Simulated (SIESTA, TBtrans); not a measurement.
# Green-function transport: point contact of two Au(111) tips, apexes (Au and Au) 2.8 Å apart as built, 3 x 3 cell, first of a series, part 3 of 3

The experiment to be met: in break junctions of the monovalent metals, Au among them, the last plateau before tunnelling lies close to 1 G0 and is taken as a one-atom contact (Quantum properties of atomic-sized conductors (review, 2002), arXiv cond-mat/0208239). Aim: the trend of the conductance over a series that starts from point contact of two Au(111) tips, apexes (Au and Au) 2.8 Å apart as built, 3 x 3 cell. The current runs along the third cell vector; the first and last atoms are layers of the leads.

SIESTA 5.4.2 and TBtrans 5.4.2; PBEsol, numerical atomic orbitals (SZP), PseudoDojo norm-conserving files converted to PSML; Green functions with half-infinite leads (the session's first sound run).

So far, transmission at the Fermi level: step 4 (transmission at zero bias, case apex distance 2.8 Å) 0.943; step 6 (another cell, case apex distance 2.95 Å) 0.939; step 8 (another cell, case apex distance 3.35 Å) 0.838; step 10 (another cell, case apex distance 3.85 Å) 0.542; step 12 (another cell, case apex distance 4.45 Å) 0.172.

**14. T(E) at 0 V, case apex distance 5.15 Å**

This step: PBEsol, numerical atomic orbitals (SZP), PseudoDojo norm-conserving files converted to PSML; Hamiltonian of the periodic cell between leads' self-energies (TBtrans 5.4.2).

Input file TBT.fdf:

```
TS.Voltage 0 eV
TBT.HS DEV.TSHS
%block TBT.k
  4 0 0 0.0
  0 4 0 0.0
  0 0 1 0.0
%endblock TBT.k
%block TBT.Contour.line
  from -1.02 eV to 1.02 eV
  delta 0.04 eV
  method mid-rule
%endblock TBT.Contour.line
TBT.T.Bulk true
TBT.DOS.Gf true
TBT.T.Eig 3
TBT.Elecs.Eta 0.0001 eV
%include DEV.fdf
```

The run is started by

```sh
$ OMP_NUM_THREADS=1 mpirun -n 4 tbtrans TBT.fdf > s5.tbt0.out
```

Elapsed: 9.6 min, on 4 MPI ranks of Arm Neoverse V1, shared host; peak memory 0.39 GiB.

One spin. Transmission against energy, zero at the Fermi level:

energy (eV), transmission and a bar from the least value:
```
   -1.000     0.0040 
   -0.960     0.0043 
   -0.880     0.0049 #
   -0.840     0.0052 #
   -0.800     0.0056 ##
   -0.720     0.0062 ##
   -0.680     0.0089 #####
   -0.640     0.0233 ####################
   -0.600     0.0324 ##############################
   -0.560     0.0112 ########
   -0.520     0.0083 ####
   -0.440     0.0088 #####
   -0.400     0.0094 ######
   -0.360     0.0100 ######
   -0.280     0.0116 ########
   -0.240     0.0125 #########
   -0.200     0.0135 ##########
   -0.120     0.0157 ############
   -0.080     0.0169 ##############
   -0.040     0.0182 ###############
    0.000     0.0196 ################
    0.040     0.0211 ##################
    0.080     0.0227 ####################
    0.120     0.0234 ####################
    0.200     0.0122 #########
    0.240     0.0126 #########
    0.280     0.0132 ##########
    0.360     0.0145 ###########
    0.400     0.0151 ############
    0.440     0.0158 ############
    0.520     0.0171 ##############
    0.560     0.0178 ###############
    0.640     0.0191 ################
    0.680     0.0197 #################
    0.720     0.0203 #################
    0.800     0.0213 ##################
    0.840     0.0218 ###################
    0.880     0.0221 ###################
    0.960     0.0226 ####################
    1.000     0.0226 ####################
```

The conductance is 0.0196 G0, 0.021 times that of the case apex distance 2.8 Å. At the Fermi level one eigenchannel carries it, with T = 0.020 (means over the transverse mesh). The thermopower is negative, since T(E) rises through the Fermi level. By hand: Mott's formula S = −(π²k²T/3e) d ln T/dE has the factor 7.33 µV/K × eV at 300 K; T(−0.05 eV) = 0.01791 and T(+0.05 eV) = 0.02154 give a slope of 1.85 per eV and S ≈ -13.6 µV/K, against -11.2 from the full integral.

**15. Side by side**

The series side by side:

| case | conductance (G₀) |
| --- | --- |
| apex distance 2.8 Å | 0.9373 |
| apex distance 2.95 Å | 0.9340 |
| apex distance 3.35 Å | 0.8355 |
| apex distance 3.85 Å | 0.5419 |
| apex distance 4.45 Å | 0.1719 |
| apex distance 5.15 Å | 0.01961 |

The runs together. The transmission by energy, zero at the Fermi level:

| energy (eV) | apex distance 2.8 Å | apex distance 2.95 Å | apex distance 3.35 Å | apex distance 3.85 Å | apex distance 4.45 Å | apex distance 5.15 Å |
| --- | --- | --- | --- | --- | --- | --- |
| -1.000 | 0.775 | 0.663 | 0.392 | 0.168 | 0.0407 | 0.00404 |
| -0.920 | 0.803 | 0.697 | 0.426 | 0.186 | 0.0457 | 0.00458 |
| -0.840 | 0.828 | 0.731 | 0.463 | 0.207 | 0.0515 | 0.00522 |
| -0.760 | 0.847 | 0.761 | 0.502 | 0.232 | 0.0582 | 0.00594 |
| -0.680 | 0.829 | 0.749 | 0.518 | 0.287 | 0.0859 | 0.00891 |
| -0.600 | 0.845 | 0.769 | 0.532 | 0.277 | 0.125 | 0.0324 |
| -0.520 | 0.868 | 0.800 | 0.576 | 0.337 | 0.0821 | 0.00828 |
| -0.440 | 0.902 | 0.851 | 0.658 | 0.316 | 0.0835 | 0.00879 |
| -0.360 | 0.966 | 0.899 | 0.655 | 0.344 | 0.0941 | 0.0100 |
| -0.280 | 0.945 | 0.896 | 0.694 | 0.382 | 0.107 | 0.0116 |
| -0.200 | 0.948 | 0.915 | 0.740 | 0.425 | 0.123 | 0.0135 |
| -0.120 | 0.951 | 0.931 | 0.783 | 0.471 | 0.141 | 0.0157 |
| -0.040 | 0.949 | 0.939 | 0.821 | 0.518 | 0.161 | 0.0182 |
| 0.000 | 0.943 | 0.939 | 0.838 | 0.542 | 0.172 | 0.0196 |
| 0.040 | 0.932 | 0.935 | 0.854 | 0.567 | 0.183 | 0.0211 |
| 0.120 | 0.790 | 0.813 | 0.840 | 0.648 | 0.207 | 0.0234 |
| 0.160 | 0.961 | 0.962 | 0.721 | 0.389 | 0.112 | 0.0122 |
| 0.200 | 0.883 | 0.811 | 0.622 | 0.369 | 0.111 | 0.0122 |
| 0.280 | 0.762 | 0.723 | 0.600 | 0.380 | 0.119 | 0.0132 |
| 0.360 | 0.752 | 0.720 | 0.611 | 0.399 | 0.128 | 0.0145 |
| 0.440 | 0.765 | 0.733 | 0.628 | 0.419 | 0.138 | 0.0158 |
| 0.520 | 0.789 | 0.755 | 0.649 | 0.439 | 0.148 | 0.0171 |
| 0.600 | 0.819 | 0.782 | 0.672 | 0.460 | 0.158 | 0.0184 |
| 0.680 | 0.857 | 0.817 | 0.699 | 0.480 | 0.167 | 0.0197 |
| 0.760 | 0.902 | 0.858 | 0.731 | 0.500 | 0.175 | 0.0208 |
| 0.840 | 0.953 | 0.906 | 0.769 | 0.522 | 0.182 | 0.0218 |
| 0.920 | 1.01 | 0.960 | 0.814 | 0.545 | 0.188 | 0.0224 |
| 1.000 | 1.06 | 1.02 | 0.864 | 0.568 | 0.191 | 0.0226 |

**16. The series**

This step: conductance over a series of junctions (SIESTA post-processed).

The members are gathered to read the trend.

The conductance by apex distance:

| apex distance (Å) | conductance (G0 = 2e²/h, a cell) |
| --- | --- |
| 2.800 | 0.937 |
| 2.950 | 0.934 |
| 3.350 | 0.836 |
| 3.850 | 0.542 |
| 4.450 | 0.172 |
| 5.150 | 0.0196 |

**17. What came out**

| Quantity | Value |
| --- | --- |
| conductance, apex distance 2.8 Å | 0.937 G₀ |
| conductance, apex distance 5.15 Å | 0.0196 G₀ |

The conductance goes from 0.937 to 0.0196 G0 as the apex distance goes from 2.8 to 5.15 Å; it stays within 3 % a step up to 2.95 and falls from there. Against the experiment, the case apex distance 2.95 Å gives 0.934 G0, which agrees. A histogram averages over many geometries, of which this is one. The geometry stands as built, unrelaxed; at zero bias the first case bears forces up to 2.5 eV/Å on atoms away from the electrode layers. The gap nears the reach of the confined orbitals, which cut the vacuum tails short, so tunnelling comes out too weak there. The lower face lies in the electrode layer itself, so the junction's own Hamiltonian is kept there and the leads enter by their self-energies alone. The transverse mesh and the energy step were not refined, so the conductance is not shown to be converged. Spin-orbit coupling is left out. Of the session's 19 records, 5 are not shown: repeated electrode runs and relaxations, cycles of the same form as earlier ones, some side tests of settings, or summaries that rest on unsound runs.

[Logs are printed without paths, hosts, clocks, repeated set-up lines and the standing remarks that a program may print on its own settings, such as how far it seeks lower states.]

[Hosts, paths, dates, database ids (printed as entryN), source tags and the programs' standing remarks are cut or masked in the printed files.]
